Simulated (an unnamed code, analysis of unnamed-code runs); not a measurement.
## O_C-V_Si (Si site 1) basal in SiC (P6_3mc), charge −1

One charge state (−1) of a complex in SiC (P6_3mc), run in a cell of 96 host atoms with 1 site emptied and 1 O put on a site of the host.

Program: the unnamed code. Level of theory: plane-wave PAW DFT, PBE; relaxation and single points of a defect supercell at fixed charge in a uniform background. Results are calculated unless marked as measured.

## Step 1: Set-up

The cell holds 95 atoms: 47 Si, 47 C and 1 O. Cell: a = 10.718 Å, b = 10.718 Å, c = 10.129 Å, α = 90.0°, β = 90.0°, γ = 120.0°. It derives from SiC (space group P6_3mc). Nearest the centre at fractional (0.500, 0.500, 0.500): C67 at 1.89 Å, C45 at 1.89 Å, O91 at 1.89 Å, C87 at 1.90 Å, Si50 at 3.09 Å, Si27 at 3.09 Å, Si73 at 3.09 Å, Si74 at 3.09 Å. The cell carries charge −1.

Screening for the image-charge correction: ε∞ = (7.02, 7.02, 7.32), ε0 = (10.34, 10.34, 11.03), from a response run on this crystal (DFPT, PBE) at that run's own cell.

The cell's shortest repeat is 10.1 Å.

The total moment is held at 1 μB.

## Step 2: Relaxation, PBE

Each atom starts 0.05 Å or so off its site in a random direction: a symmetric start keeps its symmetry, and would miss off-centre moves and Jahn–Teller distortions. Forces are taken at the zone centre alone. The cell holds 1 electron more than the neutral one, with a uniform background that keeps it neutral on the whole. The electron count is odd, so at least one spin is unpaired; this run locks the moment at 1 μB.

Contents of qm1_M1.relax_smeared/input.yaml:

```yaml
crystal:
  lattice:
    - [9.28241338, 5.35920398, 0.0]
    - [-9.28241348, 5.35920381, 0.0]
    - [0.0, 0.0, 10.12919782]
  atoms:
    - { symbol: Si, position: [0.0, 0.0, 0.49984857] }
    - { symbol: Si, position: [0.16666667, 0.33333333, 0.49984857] }
    - { symbol: Si, position: [0.33333333, 0.16666667, 0.49984857] }
[... 1 atom line left out ...]
    - { symbol: Si, position: [0.16666667, 0.16666667, 0.24990381] }
[... 3 atom lines left out ...]
    - { symbol: Si, position: [0.33333333, 0.33333333, 0.74990381] }
[... 4 atom lines left out ...]
    - { symbol: C, position: [0.16666667, 0.33333333, 0.18730338] }
    - { symbol: C, position: [0.33333333, 0.16666667, 0.18730338] }
[... 1 atom line left out ...]
    - { symbol: C, position: [0.16666667, 0.33333333, 0.68730338] }
    - { symbol: C, position: [0.33333333, 0.16666667, 0.68730338] }
    - { symbol: C, position: [0.0, 0.33333333, 0.43794423] }
    - { symbol: C, position: [0.16666667, 0.16666667, 0.43794423] }
    - { symbol: C, position: [0.33333333, 0.0, 0.43794423] }
[... 5 atom lines left out ...]
    - { symbol: Si, position: [0.33333333, 0.66666667, 0.49984857] }
[... 2 atom lines left out ...]
    - { symbol: Si, position: [0.33333333, 0.5, 0.24990381] }
[... 1 atom line left out ...]
    - { symbol: Si, position: [0.16666667, 0.5, 0.74990381] }
[... 6 atom lines left out ...]
    - { symbol: C, position: [0.33333333, 0.66666667, 0.18730338] }
[... 2 atom lines left out ...]
    - { symbol: C, position: [0.33333333, 0.66666667, 0.68730338] }
    - { symbol: C, position: [0.0, 0.83333333, 0.43794423] }
    - { symbol: C, position: [0.16666667, 0.66666667, 0.43794423] }
    - { symbol: C, position: [0.33333333, 0.5, 0.43794423] }
[... 4 atom lines left out ...]
    - { symbol: Si, position: [0.66666667, 0.33333333, 0.49984857] }
[... 1 atom line left out ...]
    - { symbol: Si, position: [0.5, 0.33333333, 0.24990381] }
[... 2 atom lines left out ...]
    - { symbol: Si, position: [0.5, 0.16666667, 0.74990381] }
[... 6 atom lines left out ...]
    - { symbol: C, position: [0.66666667, 0.33333333, 0.18730338] }
[... 2 atom lines left out ...]
    - { symbol: C, position: [0.66666667, 0.33333333, 0.68730338] }
[... 1 atom line left out ...]
    - { symbol: C, position: [0.5, 0.33333333, 0.43794423] }
    - { symbol: C, position: [0.66666667, 0.16666667, 0.43794423] }
    - { symbol: C, position: [0.83333333, 0.0, 0.43794423] }
[... 3 atom lines left out ...]
    - { symbol: Si, position: [0.66666667, 0.83333333, 0.49984857] }
    - { symbol: Si, position: [0.83333333, 0.66666667, 0.49984857] }
    - { symbol: Si, position: [0.5, 0.83333333, 0.24990381] }
    - { symbol: Si, position: [0.66666667, 0.66666667, 0.24990381] }
    - { symbol: Si, position: [0.83333333, 0.5, 0.24990381] }
    - { symbol: Si, position: [0.5, 0.66666667, 0.74990381] }
    - { symbol: Si, position: [0.66666667, 0.5, 0.74990381] }
    - { symbol: Si, position: [0.83333333, 0.83333333, 0.74990381] }
[... 3 atom lines left out ...]
    - { symbol: C, position: [0.5, 0.5, 0.18730338] }
    - { symbol: C, position: [0.66666667, 0.83333333, 0.18730338] }
    - { symbol: C, position: [0.83333333, 0.66666667, 0.18730338] }
    - { symbol: C, position: [0.5, 0.5, 0.68730338] }
    - { symbol: C, position: [0.66666667, 0.83333333, 0.68730338] }
    - { symbol: C, position: [0.83333333, 0.66666667, 0.68730338] }
    - { symbol: C, position: [0.5, 0.83333333, 0.43794423] }
    - { symbol: O, position: [0.66666667, 0.66666667, 0.43794423] }
    - { symbol: C, position: [0.83333333, 0.5, 0.43794423] }
[... 1 atom line left out ...]
    - { symbol: C, position: [0.66666667, 0.5, 0.93794423] }
    - { symbol: C, position: [0.83333333, 0.83333333, 0.93794423] }
  host:
    repeats: [2, 2, 1]
    atoms:
      - { symbol: Si, position: [0.0, 0.0, 0.49984857] }
      - { symbol: Si, position: [0.33333333, 0.66666667, 0.49984857] }
      # ... 22 more atoms of the perfect host
total_charge: -1
basis:
  ecutwfc: 420
  xc_grid: 2
hamiltonian:
  xc: pbe
kpoints:
  mp_grid: { grid: [1, 1, 1] }
magnetization:
  spin_polarized: true
  initial_magnetization: 1
  spin_locking: { lock_magnetization: hard }
scf:
  occupations: { method: fermi_dirac, width: 0.01 }
  max_iter: 80
output:
  forces: true
  charged_corrections:
    epsilon: [7.02, 7.02, 7.32]
    static_epsilon: [10.34, 10.34, 11.03]
    defect_position: [0.5, 0.5, 0.49984]
relax:
  f_tol: 0.01
  max_steps: 80
  random_displacement: { amplitude: 0.05, seed: 682 }
checkpoint:
  write: "../qm1_M1.relax_smeared.run"
  compress: false
  write_wavefunctions: true
  write_every: 100000
```

Command:

```console
> dft run input.yaml --threads 4 --pin off --max-ram 14131MiB --backend cpu --events-out ev --progress --plain --runs-dir out
```

Numbers of over 12 decimals in the logs are rounded to 6 here.

Output:

```text
[... repeated set-up lines and file paths are left out, and long positions are rounded to six places ...]
Engine: dft, aarch64-unknown-linux-gnu
Pseudopotentials: kind: paw
Pseudopotential: Si, paw, valence charge 4, recommended cutoff 420 eV (normal), Si.paw
Pseudopotential: C, paw, valence charge 4, recommended cutoff 420 eV (normal), C.paw
Pseudopotential: O, paw, valence charge 6, recommended cutoff 420 eV (normal), O.paw
Functional definition: PBE
  parameter kappa = 0.804
  parameter beta = 0.066725
  exchange = pbe_x(kappa = kappa, mu = beta*pi^2/3)
  correlation = pbe_c(beta = beta)
Crystal: 95 atoms, lattice volume = 1007.781 Å³
Basis set: ecut = 420 eV, 19671 PW (Γ), exchange–correlation on 144×144×144 points (8 copies of the dense FFT grid, shifted against one another)
Bands: 287, of which v1, the nominal top of the filled ones, is band 192 counted from 1 (191 counted from 0)
Symmetry: 1 space group operations
k-points: 1
Non-local potential: Si, projectors of the file, l = 0: 2, l = 1: 2, l = 2: 2
Non-local potential: C, projectors of the file, l = 0: 2, l = 1: 2, l = 2: 1
Non-local potential: O, projectors of the file, l = 0: 2, l = 1: 2, l = 2: 1
PAW form: soft (Blöchl's): semilocal exchange-correlation on the pseudo side does not see the compensation charge
PAW one-centre angular grid: Si, 110 points (default); XC on 64 Gauss nodes
PAW one-centre angular grid: C, 110 points (default); XC on 64 Gauss nodes
PAW one-centre angular grid: O, 110 points (default); XC on 64 Gauss nodes
Initial density: superposition of atomic densities (chi_scale 0.1, normalization cell, long waves kept (reshape's long-wave potential 0.51 eV rms))
Starting moments: Σ|m| = 1 μB on 95 of 95 sites
Initial wavefunctions: pseudopotential atomic-orbital guess
Functional: x = pbe(κ = 0.804, μ = 0.219515), c = pbe(β = 0.066725)
SCF iter   1: F=—  HF=-42336.701399 eV  |F-HF|=—  |Δ(HF+E_count)|=         —  Δρ=8.06e-2 (↑7.69e-2 ↓8.06e-2)  dr2=3.44e2  dr2_m=3.95e-1  M=1.000 μB ∫|m|=1.008 μB  β_m=0.30  ethr=3.10e-3  ⟨swp⟩=7.0  Hψ=2616  notcnv=0  defer=95
preconditioner: auto → Resta (q_TF=auto, 2.322 Å⁻¹)  ε∞=4.3  [insulator: Δε(μ)=0.228 eV  Ē_g=12.622 eV  σ=0.010 eV  W_gap=1.00  n_scr=210 (ndim 8)  ℏωp=22.9 eV  f_vac=0.000  D(μ)=0.00/eV (n_scr^D=0)  ε∞_Penn≈4.3]
spin=Collinear: Resta preconditioning applied to the charge; magnetization (m = ρ↑ − ρ↓) channel mixes plain (no charge-response kernel on spin).
SCF iter   2: F=—  HF=-42269.462847 eV  |F-HF|=—  |Δ(HF+E_count)|=    6.72e1  Δρ=4.19e-2 (↑4.16e-2 ↓4.19e-2)  dr2=8.78e1  dr2_m=1.42e-1  M=1.000 μB ∫|m|=1.023 μB  β_m=0.43  ethr=3.10e-3  ⟨swp⟩=5.0  Hψ=1384  notcnv=0  defer=173
SCF iter   3: F=—  HF=-42246.350439 eV  |F-HF|=—  |Δ(HF+E_count)|=    2.31e1  Δρ=1.68e-2 (↑1.61e-2 ↓1.68e-2)  dr2=1.04e1  dr2_m=6.01e-2  M=1.000 μB ∫|m|=1.058 μB  β_m=0.45  ethr=3.10e-3  ⟨swp⟩=3.0  Hψ=1069  notcnv=0  defer=178
SCF iter   4: F=—  HF=-42244.710464 eV  |F-HF|=—  |Δ(HF+E_count)|=    1.64e0  Δρ=9.84e-3 (↑8.40e-3 ↓9.84e-3)  dr2=2.87e0  dr2_m=5.14e-2  M=1.000 μB ∫|m|=1.163 μB  β_m=0.64  ethr=2.70e-3  ⟨swp⟩=2.5  Hψ=789  notcnv=0  defer=178
SCF iter   5: F=—  HF=-42244.561261 eV  |F-HF|=—  |Δ(HF+E_count)|=   1.49e-1  Δρ=7.86e-3 (↑3.92e-3 ↓7.86e-3)  dr2=1.80e0  dr2_m=8.24e-2  M=1.000 μB ∫|m|=1.140 μB  β_m=0.65  ethr=7.48e-4  ⟨swp⟩=2.0  Hψ=824  notcnv=0  defer=178
SCF iter   6: F=—  HF=-42244.505301 eV  |F-HF|=—  |Δ(HF+E_count)|=   5.60e-2  Δρ=2.74e-3 (↑1.03e-3 ↓2.74e-3)  dr2=2.48e-1  dr2_m=1.41e-2  M=1.000 μB ∫|m|=1.210 μB  β_m=0.72  ethr=4.70e-4  ⟨swp⟩=2.0  Hψ=697  notcnv=0  defer=178
SCF iter   7: F=—  HF=-42244.519581 eV  |F-HF|=—  |Δ(HF+E_count)|=   1.43e-2  Δρ=3.39e-3 (↑6.97e-4 ↓3.39e-3)  dr2=3.21e-1  dr2_m=2.17e-2  M=1.000 μB ∫|m|=1.169 μB  β_m=0.57  ethr=6.47e-5  ⟨swp⟩=3.0  Hψ=704  notcnv=0  defer=178
SCF iter   8: F=—  HF=-42244.512574 eV  |F-HF|=—  |Δ(HF+E_count)|=   7.01e-3  Δρ=2.98e-3 (↑4.92e-4 ↓2.98e-3)  dr2=2.31e-1  dr2_m=1.83e-2  M=1.000 μB ∫|m|=1.175 μB  β_m=0.43  ethr=6.47e-5  ⟨swp⟩=1.5  Hψ=680  notcnv=0  defer=178
SCF iter   9: F=—  HF=-42244.508928 eV  |F-HF|=—  |Δ(HF+E_count)|=   3.65e-3  Δρ=1.20e-3 (↑2.81e-4 ↓1.20e-3)  dr2=3.75e-2  dr2_m=2.91e-3  M=1.000 μB ∫|m|=1.159 μB  β_m=0.60  ethr=6.03e-5  ⟨swp⟩=1.0  Hψ=396  notcnv=0  defer=178
SCF iter  10: F=—  HF=-42244.508988 eV  |F-HF|=—  |Δ(HF+E_count)|=   6.05e-5  Δρ=5.20e-4 (↑8.63e-5 ↓5.20e-4)  dr2=6.66e-3  dr2_m=5.75e-4  M=1.000 μB ∫|m|=1.153 μB  β_m=0.75  ethr=9.80e-6  ⟨swp⟩=2.0  Hψ=410  notcnv=0  defer=178
SCF iter  11: F=—  HF=-42244.508981 eV  |F-HF|=—  |Δ(HF+E_count)|=   7.24e-6  Δρ=6.52e-5 (↑2.74e-5 ↓6.52e-5)  dr2=1.40e-4  dr2_m=7.86e-6  M=1.000 μB ∫|m|=1.156 μB  β_m=0.73  ethr=1.74e-6  ⟨swp⟩=2.0  Hψ=545  notcnv=0  defer=178
SCF iter  12: F=—  HF=-42244.509903 eV  |F-HF|=—  |Δ(HF+E_count)|=   9.22e-4  Δρ=4.30e-5 (↑9.73e-6 ↓4.30e-5)  dr2=3.95e-5  dr2_m=4.14e-6  M=1.000 μB ∫|m|=1.157 μB  β_m=0.76  ethr=3.65e-8  ⟨swp⟩=2.0  Hψ=655  notcnv=0  defer=178
SCF iter  13: F=—  HF=-42244.509904 eV  |F-HF|=—  |Δ(HF+E_count)|=   9.59e-7  Δρ=3.59e-5 (↑5.50e-6 ↓3.59e-5)  dr2=2.94e-5  dr2_m=2.94e-6  M=1.000 μB ∫|m|=1.157 μB  β_m=0.88  ethr=1.03e-8  ⟨swp⟩=2.0  Hψ=576  notcnv=0  defer=178
SCF iter  14: F=—  HF=-42244.509903 eV  |F-HF|=—  |Δ(HF+E_count)|=   1.45e-7  Δρ=1.42e-5 (↑2.50e-6 ↓1.42e-5)  dr2=4.93e-6  dr2_m=4.37e-7  M=1.000 μB ∫|m|=1.157 μB  β_m=0.80  ethr=7.68e-9  ⟨swp⟩=2.0  Hψ=779  notcnv=0  defer=178
SCF iter  15: F=—  HF=-42244.509903 eV  |F-HF|=—  |Δ(HF+E_count)|=   1.19e-7  Δρ=5.11e-6 (↑4.93e-7 ↓5.11e-6)  dr2=6.09e-7  dr2_m=6.40e-8  M=1.000 μB ∫|m|=1.157 μB  β_m=0.78  ethr=6.53e-10  ⟨swp⟩=3.0  Hψ=1349  notcnv=0
SCF iter  16: F=-42244.509903 eV  HF=-42244.509903 eV  |F-HF|=1.69e-8  |Δ(HF+E_count)|=   8.36e-9  Δρ=8.69e-7 (↑3.40e-7 ↓8.69e-7)  dr2=2.29e-8  dr2_m=1.34e-9  M=1.000 μB ∫|m|=1.156 μB  ethr=1.59e-10  ⟨swp⟩=2.5  Hψ=882  notcnv=0
SCF 1 converged in 16 iterations: F = -42244.509903 eV  dr2 = 2.29e-8
  greatest PAW one-centre occupation: 0.865 electrons in one spin orbital (limit 2), on the O atom at site 90 (counted from 0), in its partial waves of l = 0
relax step   1: F+E_penalty+E_count = -42244.50990329 eV  Δ(F+E_penalty+E_count) = +0.000e0 eV  max|allowed force component| = 2.544e0 eV/Å  Δτ_max = 0.0000 Å  (16 SCF iters, dr2 threshold 2.50e-6 eV, accepted)
[... the SCF cycles and remarks between the steps are left out from here to the last step ...]
[...]
relax step  15: F+E_penalty+E_count = -42248.48756126 eV  Δ(F+E_penalty+E_count) = -3.133e-4 eV  max|allowed force component| = 4.710e-2 eV/Å  Δτ_max = 0.0070 Å  (13 SCF iters, accepted)
relax step  16: F+E_penalty+E_count = -42248.48781914 eV  Δ(F+E_penalty+E_count) = -2.579e-4 eV  max|allowed force component| = 2.907e-2 eV/Å  Δτ_max = 0.0031 Å  (11 SCF iters, dr2 threshold 2.22e-6 eV, accepted)
relax step  17: F+E_penalty+E_count = -42248.48793255 eV  Δ(F+E_penalty+E_count) = -1.134e-4 eV  max|allowed force component| = 1.010e-2 eV/Å  Δτ_max = 0.0017 Å  (10 SCF iters, dr2 threshold 3.22e-7 eV, accepted)
SCF iter   1: F=—  HF=-42248.487072 eV  |F-HF|=—  |Δ(HF+E_count)|=         —  Δρ=1.87e-4 (↑4.05e-5 ↓1.87e-4)  dr2=9.85e-4  dr2_m=7.39e-5  M=1.000 μB ∫|m|=1.118 μB  β_m=0.30  ethr=6.00e-6  ⟨swp⟩=4.0  Hψ=950  notcnv=0  defer=178
SCF iter   2: F=—  HF=-42248.487035 eV  |F-HF|=—  |Δ(HF+E_count)|=   3.63e-5  Δρ=7.48e-5 (↑3.61e-5 ↓7.48e-5)  dr2=2.46e-4  dr2_m=5.86e-6  M=1.000 μB ∫|m|=1.116 μB  β_m=0.26  ethr=2.57e-7  ⟨swp⟩=2.0  Hψ=669  notcnv=0  defer=178
SCF iter   3: F=—  HF=-42248.487015 eV  |F-HF|=—  |Δ(HF+E_count)|=   2.00e-5  Δρ=4.10e-5 (↑2.35e-5 ↓4.10e-5)  dr2=4.30e-5  dr2_m=4.25e-6  M=1.000 μB ∫|m|=1.117 μB  β_m=0.38  ethr=6.42e-8  ⟨swp⟩=2.0  Hψ=412  notcnv=0  defer=178
SCF iter   4: F=—  HF=-42248.487950 eV  |F-HF|=—  |Δ(HF+E_count)|=   9.35e-4  Δρ=1.02e-4 (↑1.38e-5 ↓1.02e-4)  dr2=2.85e-4  dr2_m=2.23e-5  M=1.000 μB ∫|m|=1.117 μB  β_m=0.26  ethr=1.12e-8  ⟨swp⟩=2.0  Hψ=688  notcnv=0  defer=178  recentre
SCF iter   5: F=—  HF=-42248.487942 eV  |F-HF|=—  |Δ(HF+E_count)|=   7.82e-6  Δρ=8.73e-6 (↑8.73e-6 ↓7.90e-6)  dr2=1.87e-6  dr2_m=3.58e-7  M=1.000 μB ∫|m|=1.117 μB  β_m=0.56  ethr=1.12e-8  ⟨swp⟩=2.0  Hψ=687  notcnv=0  defer=178
SCF iter   6: F=—  HF=-42248.487944 eV  |F-HF|=—  |Δ(HF+E_count)|=   1.17e-6  Δρ=2.46e-5 (↑2.77e-6 ↓2.46e-5)  dr2=1.58e-5  dr2_m=1.43e-6  M=1.000 μB ∫|m|=1.117 μB  β_m=0.56  ethr=4.88e-10  ⟨swp⟩=2.5  Hψ=754  notcnv=0  defer=178
SCF iter   7: F=—  HF=-42248.487943 eV  |F-HF|=—  |Δ(HF+E_count)|=   5.92e-7  Δρ=6.11e-6 (↑1.28e-6 ↓6.11e-6)  dr2=1.08e-6  dr2_m=8.67e-8  M=1.000 μB ∫|m|=1.117 μB  β_m=0.74  ethr=4.88e-10  ⟨swp⟩=2.5  Hψ=731  notcnv=0  defer=178
iter 8 did not close the SCF: its close was put off for a magnetic moment that had not settled (scf_convergence_deferred on its scf_iter line)
SCF iter   8: F=-42248.487943 eV  HF=-42248.487943 eV  |F-HF|=1.56e-8  |Δ(HF+E_count)|=   4.86e-8  Δρ=8.65e-7 (↑7.94e-7 ↓8.65e-7)  dr2=2.34e-8  dr2_m=1.04e-9  M=1.000 μB ∫|m|=1.117 μB  β_m=0.68  ethr=2.61e-11  ⟨swp⟩=3.0  Hψ=1891  notcnv=0
SCF iter   9: F=-42248.487943 eV  HF=-42248.487943 eV  |F-HF|=2.11e-10  |Δ(HF+E_count)|=   2.39e-9  Δρ=1.82e-7 (↑1.82e-7 ↓1.73e-7)  dr2=1.15e-9  dr2_m=3.00e-11  M=1.000 μB ∫|m|=1.117 μB  ethr=6.10e-12  ⟨swp⟩=2.0  Hψ=1417  notcnv=0
SCF 18 converged in 9 iterations: F = -42248.487943 eV  dr2 = 1.15e-9
relax step  18: F+E_penalty+E_count = -42248.48794290 eV  Δ(F+E_penalty+E_count) = -1.035e-5 eV  max|allowed force component| = 6.630e-3 eV/Å  Δτ_max = 0.0009 Å  (9 SCF iters, accepted)
NSCF: frozen V_eff on 1 k-points
the band table was solved once a step of the walk had ended and its energy, with any forces and stress, was formed, with the checks that follow a solve (2721 applications of the Hamiltonian). They found nothing against the state; [...]
SCF converged after 9 iterations
Stability checked in part: among states of this total moment the steps that led to this state did not find it unstable. No probe was made; neither looks for a lower state of another moment (fixed_total_moment; see scf.lower_state_search)
Magnetization: 1.0000 μB (192.0000 up, 191.0000 down)
Absolute magnetization: 1.1191 μB (∫|ρ↑−ρ↓|, with the PAW one-centre terms)
Spin contamination: 0.0052 ħ² per cell (⟨S²⟩ above its minimum at these occupations)
Per-site moments (μB) at R_I (Å): [(0.000351761, 0.774130), (3.415074205187951e-5, 0.744077), (3.500642840804809e-5, 0.743857), [... 92 left out ...]
Free energy (F): -42248.487943 eV
Harris-Foulkes:  -42248.487943 eV  (|F-HF|=2.11e-10)
Internal energy: -42248.482294 eV  (E = F + TS)
E sigma→0 (E₀):  -42248.485118 eV
Entropy (-TS):   -0.005649 eV (-0.059 meV/atom)
Fermi energy:    10.445734 (↑ 10.719041, ↓ 10.445734) eV
--- Per-component energies (eV) ---
  E_band       = 1217.856065
  E_kinetic    = 6534.088884
  E_local      = -5590.165525  (includes V_loc(G=0)·N_el)
  E_nonlocal   = 2478.461424
  E_hartree    = 1745.137201
  E_xc         = -5027.643887
  E_vxc        = -5228.109621  (∫ρ·V_xc dr)
  E_paw        = -28924.240927  (= ΣΔE_a)
  E_vpaw       = -466.696319  (= ΣTr[D̂ρ^β])
  E_aug_tail   = 0.003084  (compensation charges beyond the density's cutoff)
  E_ewald      = -13464.122547
  E_smearing   = -0.005649  (= −TS)
  E_closure    = 0.000000  (closes the sum)
  E_deformation_potential = -17.538655  (in the stress; not in F)
  Σ components = -42248.487943   (vs F -42248.487943, Δ=0.00e0)
--- Forces (eV/Å), atoms counted from 1 ---
  atom   1  Si     0.00089866     0.00058882    -0.00536650
  atom   2  Si     0.00147301    -0.00289210    -0.00175899
  atom   3  Si    -0.00181767    -0.00466269    -0.00110242
  [... 23 atoms left out ...]
  atom  27  Si    -0.00052335     0.00176266    -0.00415238
  [... 17 atoms left out ...]
  atom  45  C      0.00224652     0.00254304    -0.00331489
  [... 4 atoms left out ...]
  atom  50  Si     0.00132142     0.00304162    -0.00342050
  [... 16 atoms left out ...]
  atom  67  C     -0.00157887     0.00295218    -0.00364313
  [... 5 atoms left out ...]
  atom  73  Si    -0.00188202    -0.00044051    -0.00201610
  atom  74  Si     0.00154126    -0.00041648    -0.00208954
  [... 12 atoms left out ...]
  atom  87  C     -0.00013437    -0.00125550     0.00234665
  [... 3 atoms left out ...]
  atom  91  O      0.00040578     0.00163121    -0.00112381
  [... 4 atoms left out ...]
  max |Σ_I F_I| component: 1.88e-5 eV/Å
--- Charged-cell corrections in eV (Makov–Payne, q = -1.000 e, ε = [10.340, 10.340, 11.030]) ---
  F (periodic)     = -42248.487943  (uncorrected; the corrections below are reported, never added to it)
  E_corr1          = +0.194434  (monopole, q²α_M/2ε̄L, of the cell on which ε is isotropic)
  F Makov-Payne    = -42248.293509  (F + E_corr1; no measured alignment; for a localised charge, not one spread in a band: unchecked)
  no potential alignment in this run, which stands beside a crystal: run the host's input off dft write-host-input, and read the two finished runs by dft place-levels (neither reads a slab, a wire or a sheet, whose cell leaves a vacuum)
--- Band table (eV) ---
  k-point 0 ↑: bands = ["-11.5237", "-6.1783", "-5.0995", "-5.0010", [... 279 left out ...] "17.1139", "17.1537", "17.1818", "17.1966"]
  k-point 0 ↓: bands = ["-11.5229", "-6.1718", "-5.0946", "-4.9876", [... 279 left out ...] "17.1202", "17.1548", "17.1872", "17.1983"]
--- Relaxed structure (18 steps of the walk, 15 accepted, 0 SCFs on fresh bases) ---
  F+E_penalty+E_count = -42248.48794290 eV   max|allowed force component| = 6.630e-3 eV/Å
  atoms:
    - { symbol: Si, position: [0.002037, 0.001903, 0.500193] }
    - { symbol: Si, position: [0.169851, 0.336750, 0.499000] }
    - { symbol: Si, position: [0.336931, 0.169749, 0.498966] }
    [... 23 atoms left out ...]
    - { symbol: Si, position: [0.331155, 0.661869, 0.499202] }
    [... 17 atoms left out ...]
    - { symbol: C, position: [0.317432, 0.500549, 0.433039] }
    [... 4 atoms left out ...]
    - { symbol: Si, position: [0.661939, 0.331005, 0.499157] }
    [... 16 atoms left out ...]
    - { symbol: C, position: [0.500664, 0.317287, 0.433000] }
    [... 5 atoms left out ...]
    - { symbol: Si, position: [0.668228, 0.837581, 0.498734] }
    - { symbol: Si, position: [0.837705, 0.668091, 0.498723] }
    [... 12 atoms left out ...]
    - { symbol: C, position: [0.498487, 0.498413, 0.703731] }
    [... 3 atoms left out ...]
    - { symbol: O, position: [0.693532, 0.693412, 0.426204] }
    [... 4 atoms left out ...]
```

Elapsed: 6.4 min, on 4 threads of Arm Neoverse V1, shared host; peak memory 1.9 GiB.

Relaxation path:

```tsv
step	energy less that of the first step (eV)	largest force component (eV/Å)
1	0.0000	2.5435
2	-2.8298	1.4021
3	-3.9394	0.4781
4	-3.9262	0.4181
5	-3.9756	0.0455
6	-3.9758	0.0143
7	-3.9758	0.0141
8	-3.9761	0.0275
9	-3.8988	0.5365
10	-3.9764	0.0313
11	-3.9766	0.0302
12	-3.9769	0.0196
13	-3.9773	0.0360
14	-3.9754	0.0857
15	-3.9777	0.0471
16	-3.9779	0.0291
17	-3.9780	0.0101
18	-3.9780	0.0066
```

Relaxation steps 4, 9, 14 were tried and not accepted.

The atoms that moved most (Å, from the sites as typed, ahead of the random displacement, the mean shift of all atoms taken out):

```tsv
atom	dx	dy	dz	length
O91	0.000	0.289	-0.117	0.312
C67	0.154	-0.080	-0.048	0.180
C45	-0.154	-0.080	-0.047	0.180
C87	0.000	-0.015	0.169	0.169
Si52	0.012	0.001	0.057	0.058
Si30	-0.012	0.002	0.057	0.058
C89	-0.024	-0.020	-0.037	0.049
C88	0.023	-0.020	-0.037	0.048
```

The largest force component ends at 0.0066 eV/Å, within the tolerance of 0.01 eV/Å. The energy fell by 3.98 eV, counted from the randomly displaced start.

The atoms nearest to the centre after the run:

```tsv
atom	distance (Å)
C87	2.065
C45	2.073
C67	2.075
O91	2.204
Si30	3.060
Si52	3.061
Si2	3.065
Si78	3.065
Si79	3.065
Si3	3.066
Si27	3.070
Si50	3.072
Si9	3.087
```

(Part 1 of 2 ends here.)

[Logs are printed without paths, hosts, clocks, repeated set-up lines and the standing remarks that a program may print on its own settings, such as how far it seeks lower states.]

[Hosts, paths, dates, database ids (printed as entryN), source tags and the programs' standing remarks are cut or masked in the printed files.]

[A defect's name tells the site on which it was built; relaxed atoms can leave that site.]

[For some hosts the program warned that the k-mesh of the response run may be too coarse for force constants and the static dielectric constant; such warnings are not shown here.]
